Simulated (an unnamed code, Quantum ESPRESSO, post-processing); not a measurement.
# Screening and band shifts of honeycomb PbTe, 1 layer, part 6 of 7

Aim: how honeycomb PbTe, 1 layer screens a field along its normal, and what the field does to its bands.

Quantum ESPRESSO 7.5; plane-wave DFT, vdW-DF-cx, GBRV ultrasoft pseudopotentials made under PBE; geometry and cross-check by the unnamed code with PAW datasets.

So far. Step 14 (Valence density): The density integrates to 20.000 electrons, as the 20 of the input ask. Step 19 (The same in the unnamed code: field 0.1 V/Å): At 0.1 V/Å the unnamed code's dipole is 0.1652 e Å against 0.1645 from pw.x, under another functional.

## (20) The same in the unnamed code: field -0.1 V/Å

Level of this step: plane-wave DFT, PBE, unnamed-code PAW (unnamed code).

input.yaml reads:

```yaml
crystal:
  lattice:
    - [4.3398585121, 0.0, 0.0]
    - [-2.1699292561, 3.7584277203, 0.0]
    - [0.0, 0.0, 18.7]
  atoms:
    - { symbol: Te, position: [0.6666666667, 0.3333333333, 0.4550196701] }
    - { symbol: Pb, position: [0.3333333333, 0.6666666667, 0.5449803299] }
kpoints:
  mp_grid: { grid: [6, 6, 1] }
hamiltonian:
  xc: pbe
scf:
  occupations: { method: fermi_dirac, width: 0.054 }
  convergence: { dr2_threshold: 1.0e-09 }
efield:
  axis: 3
  dipole_correction: true
  ramp_position: 0.97
  ramp_width: 0.04
  amplitude: -0.1
output:
  write_potential: true
  write_density: true
  volumetric_format: npy
```

Command:

```
> dft run input.yaml --threads 4 --pin off --max-ram 8192MiB --backend cpu --events-out ev --progress --plain --runs-dir out
```

Numbers of over 12 decimals in the logs are rounded to 6 here.

The log of the run:

```text
[...]
Crystal: 2 atoms, lattice volume = 305.017 Å³
Basis set: ecut = 420 eV, 5997 PW (Γ)
Bands: 19, of which v1, the nominal top of the filled ones, is band 15 counted from 1 (14 counted from 0)
Symmetry: 6 space group operations
[...]
k-points: 7 of 36 (time reversal used)
[...]
--- Band table (eV; the first three rows and the last of 7) ---
  k-point 0: bands = [... 11 lower, -8.6040, -2.3534, -2.1195, -2.1195, -0.5398, 1.5464, 1.5464, 1.7623]
  k-point 1: bands = [... 11 lower, -8.6793, -3.3513, -2.4501, -2.2745, -0.0540, 1.2831, 1.7953, 2.1227]
  k-point 2: bands = [... 11 lower, -9.0658, -4.2906, -2.9657, -2.6527, -0.2474, 1.3813, 1.9595, 2.8447]
  k-point 6: bands = [... 11 lower, -9.5954, -4.6417, -3.6011, -3.2195, 0.1191, 1.5235, 1.8814, 4.5541]
[key lines of the parts left out:]
SCF converged after 10 iterations
Free energy (F): -18886.758039 eV
Fermi energy:    -1.306388 eV
Dipole field:    D = 0.050069 V/Å  (p = 0.084398 e·Å, saw-weighted, corrected)
```

The job ended after 3 s (4 threads of Arm Neoverse N1, shared host; peak memory 0.53 GiB).

Read from the output:

```
free energy             : -18886.7580 eV
Fermi energy            : -1.306 eV
gap by band count       : 1.580 eV
dipole along the normal : 0.08440 e·Å
```

## (21) Dipole against field, the unnamed code

The dipole along the normal, dipole moment by applied field:

```csv
applied field (V/Å),"dipole along the normal, dipole moment (e·Å)"
-0.1000,0.0844
0.0000,0.125
0.1000,0.165
```

## (22) Self-consistent run, with K_POINTS = [4, 4, 1] and conv_thr = 0.0001

A sensitivity test on the input.

Level of this step: plane-wave DFT, vdW-DF-cx, GBRV ultrasoft pseudopotentials made under PBE (Quantum ESPRESSO 7.5). input_dft overrides the functional of the files.

f1.w0.in reads:

```
&control
  prefix = 'f1.w0'
  outdir = './out'
  pseudo_dir = './pseudo'
  calculation = 'scf'
  tprnfor = .true.
  tefield = .true.
  dipfield = .true.
/
&system
  ibrav = 0
  nat = 2
  ntyp = 2
  ecutwfc = 40
  ecutrho = 200
  input_dft = 'vdw-df-cx'
  occupations = 'smearing'
  smearing = 'fd'
  degauss = 0.004
  edir = 3
  emaxpos = 0.97
  eopreg = 0.04
  eamp = 0.00194469
/
&electrons
  conv_thr = 0.0001
  mixing_beta = 0.4
  electron_maxstep = 120
  mixing_mode = 'plain'
/
ATOMIC_SPECIES
  Te  127.6000  te_pbe_v1.uspp.F.UPF
  Pb  207.2000  pb_pbe_v1.uspp.F.UPF
CELL_PARAMETERS angstrom
  4.33985851211614 0.00000000000000 0.00000000000000
  -2.16992925605807 3.75842772032271 -0.00000000000000
  0.00000000000000 0.00000000000000 18.70000000000000
ATOMIC_POSITIONS crystal
  Te  0.666666666667 0.333333333333 0.455019670102
  Pb  0.333333333333 0.666666666667 0.544980329898
K_POINTS automatic
  4 4 1 0 0 0
```

Command:

```
> OMP_NUM_THREADS=1 mpirun -n 4 pw.x -nk 1 -in f1.w0.in > f1.w0.out
```

The log of the run:

```text
[banner, memory and clock lines left out]
Program PWSCF v.7.5 starts
[citation notice left out]

[...]
bravais-lattice index     =            0
     lattice parameter (alat)  =       8.2011  a.u.
     unit-cell volume          =    2058.3536 (a.u.)^3
     number of atoms/cell      =            2
     number of atomic types    =            2
     number of electrons       =        20.00
     number of Kohn-Sham states=           14
     kinetic-energy cutoff     =      40.0000  Ry
     charge density cutoff     =     200.0000  Ry
     scf convergence threshold =      1.0E-04
     mixing beta               =       0.4000
     number of iterations used =            8  plain     mixing
     Exchange-correlation= VDW-DF-CX
                           (   1   4  27   0   1   0   0)

[...]
PseudoPot. # 1 for Te read from file:
     ./pseudo/te_pbe_v1.uspp.F.UPF
     Pseudo is Ultrasoft + core correction, Zval =  6.0
     Generated by new atomic code, or converted to UPF format
     Using radial grid of  891 points,  5 beta functions with:
                l(1) =   0
                l(2) =   0
                l(3) =   1
                l(4) =   1
                l(5) =   2
     Q(r) pseudized with  6 coefficients,  rinner =    1.800   1.800   1.800
                                                       1.800   1.800

     PseudoPot. # 2 for Pb read from file:
     ./pseudo/pb_pbe_v1.uspp.F.UPF
     Pseudo is Ultrasoft + core correction, Zval = 14.0
     Generated by new atomic code, or converted to UPF format
     Using radial grid of  899 points,  6 beta functions with:
                l(1) =   0
                l(2) =   0
                l(3) =   1
                l(4) =   1
                l(5) =   2
                l(6) =   2
     Q(r) pseudized with  6 coefficients,  rinner =    1.000   1.000   1.000
                                                       1.000   1.000

     atomic species   valence    mass     pseudopotential
     Te                6.00   127.60000     Te( 1.00)
     Pb               14.00   207.20000     Pb( 1.00)

     No symmetry found

[...]
number of k points=    10  Fermi-Dirac smearing, width (Ry)=  0.0040
[...]
Dense  grid:    98367 G-vectors     FFT dimensions: (  40,  40, 160)

     Smooth grid:    70523 G-vectors     FFT dimensions: (  36,  36, 144)

     Check: negative core charge=   -0.000003

     Initial potential from superposition of free atoms

     starting charge      19.9974, renormalised to      20.0000

     negative rho (up, down):  1.770E-02 0.000E+00

     %%%%%%%%%%%%%%%%%%%%%%%%%%%%%%%%%%%%%%%%%%%%%%%%%%%%%%%%%%%%%%%%%%%%%%%%
     %                                                                      %
     % You are using vdW-DF, which was implemented by the Thonhauser group. %
     % possible and the two reviews that describe the various versions:     %
     %                                                                      %
     %                                                                      %
     % If you are calculating stress with vdW-DF, please also cite:         %
     %                                                                      %
     %                                                                      %
     %%%%%%%%%%%%%%%%%%%%%%%%%%%%%%%%%%%%%%%%%%%%%%%%%%%%%%%%%%%%%%%%%%%%%%%%

     %%%%%%%%%%%%%%%%%%%%%%%%%%%%%%%%%%%%%%%%%%%%%%%%%%%%%%%%%%%%%%%%%%%%%%%%
     %                                                                      %
     %  vdW-DF NEWS:                                                        %
     %                                                                      %
     %  * vdW-DF3 is now available. DOI: 10.1021/acs.jctc.0c00471           %
     %    use with input_dft = 'vdW-DF3-opt1' or 'vdW-DF3-opt2'             %
     %                                                                      %
     %  * Unscreened and range-separated hybrid vdW-DF-cx functionals       %
     %    DOI: 10.1063/1.4986522 and 10.1088/1361-648X/ac2ad2               %
     %    use with input_dft = 'vdW-DF-cx0'    and 'vdW-DF-ahcx'            %
     %  * Unscreened and range-separated hybrid vdW-DF2-b86r functionals    %
     %    DOI: 10.1063/1.4986522 and DOI: 10.1103/PhysRevX.12.041003        %
     %    use with input_dft = 'vdW-DF2-br0' and 'vdW-DF2-ahbr'             %
     %                                                                      %
     %%%%%%%%%%%%%%%%%%%%%%%%%%%%%%%%%%%%%%%%%%%%%%%%%%%%%%%%%%%%%%%%%%%%%%%%

     Adding external electric field

     Computed dipole along edir(3) :
        Dipole                0.0018 Ry au,          0.0045 Debye
        Dipole field          0.0000 Ry au,

        E field amplitude [Ha a.u.]:  1.9447E-03
        Potential amp.        0.1312 Ry
        Total length         33.9244 bohr

     Starting wfcs are   13 randomized atomic wfcs +    1 random wfcs

     Self-consistent Calculation

     iteration #  1     ecut=    40.00 Ry     beta= 0.40
     Davidson diagonalization with overlap
     ethr =  1.00E-02,  avg # of iterations =  7.5

     Threshold (ethr) on eigenvalues was too large:
     Diagonalizing with lowered threshold

     Davidson diagonalization with overlap
     ethr =  8.05E-04,  avg # of iterations =  1.3

     negative rho (up, down):  1.752E-02 0.000E+00

     Adding external electric field

     Computed dipole along edir(3) :
        Dipole                0.8392 Ry au,          2.1329 Debye
        Dipole field          0.0051 Ry au,

        E field amplitude [Ha a.u.]:  1.9447E-03
        Potential amp.       -0.2156 Ry
        Total length         33.9244 bohr

     total energy              =    -190.14342948 Ry
     estimated scf accuracy    <       0.16059057 Ry

     iteration #  2     ecut=    40.00 Ry     beta= 0.40
[...]
negative rho (up, down):  1.779E-02 0.000E+00

[...]
Dipole                0.2183 Ry au,          0.5549 Debye
[...]
E field amplitude [Ha a.u.]:  1.9447E-03
[...]
total energy              =    -190.11920563 Ry
     estimated scf accuracy    <       0.80062939 Ry

     iteration #  3     ecut=    40.00 Ry     beta= 0.40
[...]
negative rho (up, down):  1.817E-02 0.000E+00

[...]
Dipole                0.3216 Ry au,          0.8175 Debye
[...]
E field amplitude [Ha a.u.]:  1.9447E-03
[...]
total energy              =    -190.20810255 Ry
     estimated scf accuracy    <       0.00983861 Ry

     iteration #  4     ecut=    40.00 Ry     beta= 0.40
[...]
negative rho (up, down):  1.826E-02 0.000E+00

[...]
Dipole                0.3096 Ry au,          0.7869 Debye
[...]
E field amplitude [Ha a.u.]:  1.9447E-03
[...]
total energy              =    -190.20961998 Ry
     estimated scf accuracy    <       0.00093749 Ry

     iteration #  5     ecut=    40.00 Ry     beta= 0.40
[...]
negative rho (up, down):  1.848E-02 0.000E+00

[...]
Dipole                0.3207 Ry au,          0.8151 Debye
[...]
E field amplitude [Ha a.u.]:  1.9447E-03
[...]
total energy              =    -190.21008623 Ry
     estimated scf accuracy    <       0.00018891 Ry

     iteration #  6     ecut=    40.00 Ry     beta= 0.40
[...]
negative rho (up, down):  1.898E-02 0.000E+00

[...]
Dipole                0.3229 Ry au,          0.8207 Debye
[...]
E field amplitude [Ha a.u.]:  1.9447E-03
[...]
End of self-consistent calculation

          k = 0.0000 0.0000 0.0000 (  8849 PWs)   bands (ev):

   -18.6165 -18.6164 -18.5714 -18.5714 -18.5709 -13.3910  -8.9418  -2.6625
    -2.4006  -2.4006  -0.8344   1.2096   1.2096   1.3883

          k = 0.0000 0.2887 0.0000 (  8776 PWs)   bands (ev):

   -18.6330 -18.6023 -18.5815 -18.5697 -18.5584 -12.9057  -9.1738  -4.2314
    -3.0111  -2.6843  -0.5195   1.1292   1.5900   2.0929

[...]
the Fermi energy is    -1.5986 ev

!    total energy              =    -190.21014004 Ry
     estimated scf accuracy    <       0.00003892 Ry
     smearing contrib. (-TS)   =      -0.00000001 Ry
     internal energy E=F+TS    =    -190.21014002 Ry

     The total energy is F=E-TS. E is the sum of the following terms:
     one-electron contribution =    -395.08335608 Ry
     hartree contribution      =     202.89447084 Ry
     xc contribution           =     -77.25051886 Ry
     ewald contribution        =      79.22988341 Ry
     electric field correction =      -0.00061934 Ry

     convergence has been achieved in   6 iterations

     negative rho (up, down):  1.898E-02 0.000E+00

     Forces acting on atoms (cartesian axes, Ry/au):

     atom    1 type  1   force =    -0.00000221   -0.00005134    0.00300231
     atom    2 type  2   force =     0.00000221    0.00005134   -0.00300231

     Total force =     0.004247     Total SCF correction =     0.020483
     SCF correction compared to forces is large: reduce conv_thr to get better values

[...]
```

The changed values were drawn from a wide range, not chosen for quality; the comparison shows what they did here together.

Beside the run it was changed from:

```csv
quantity,this run,unchanged run,difference
dipole along the normal (e·Å),0.1709,0.1645,0.0063
free energy (eV),-2587.941,-2587.996,0.055
SCF iterations,6,11,
```

The free energy moves by +28 meV an atom.

This run starts from superposed atoms, the unchanged one from a saved density, so their iteration counts don't compare.

The physical values in this table move by up to 3.8 %.

(Continued in part 7 of 7.)

[Logs are printed without paths, hosts, clocks, repeated set-up lines and the standing remarks that a program may print on its own settings, such as how far it seeks lower states.]

[Hosts, paths, dates, database ids (printed as entryN), source tags and the programs' standing remarks are cut or masked in the printed files.]

[Maps of the electrostatic potential energy from the unnamed code leave out the sawtooth potential of an applied field or a dipole correction, so their vacuum need not be flat; planar profiles and work functions include it.]
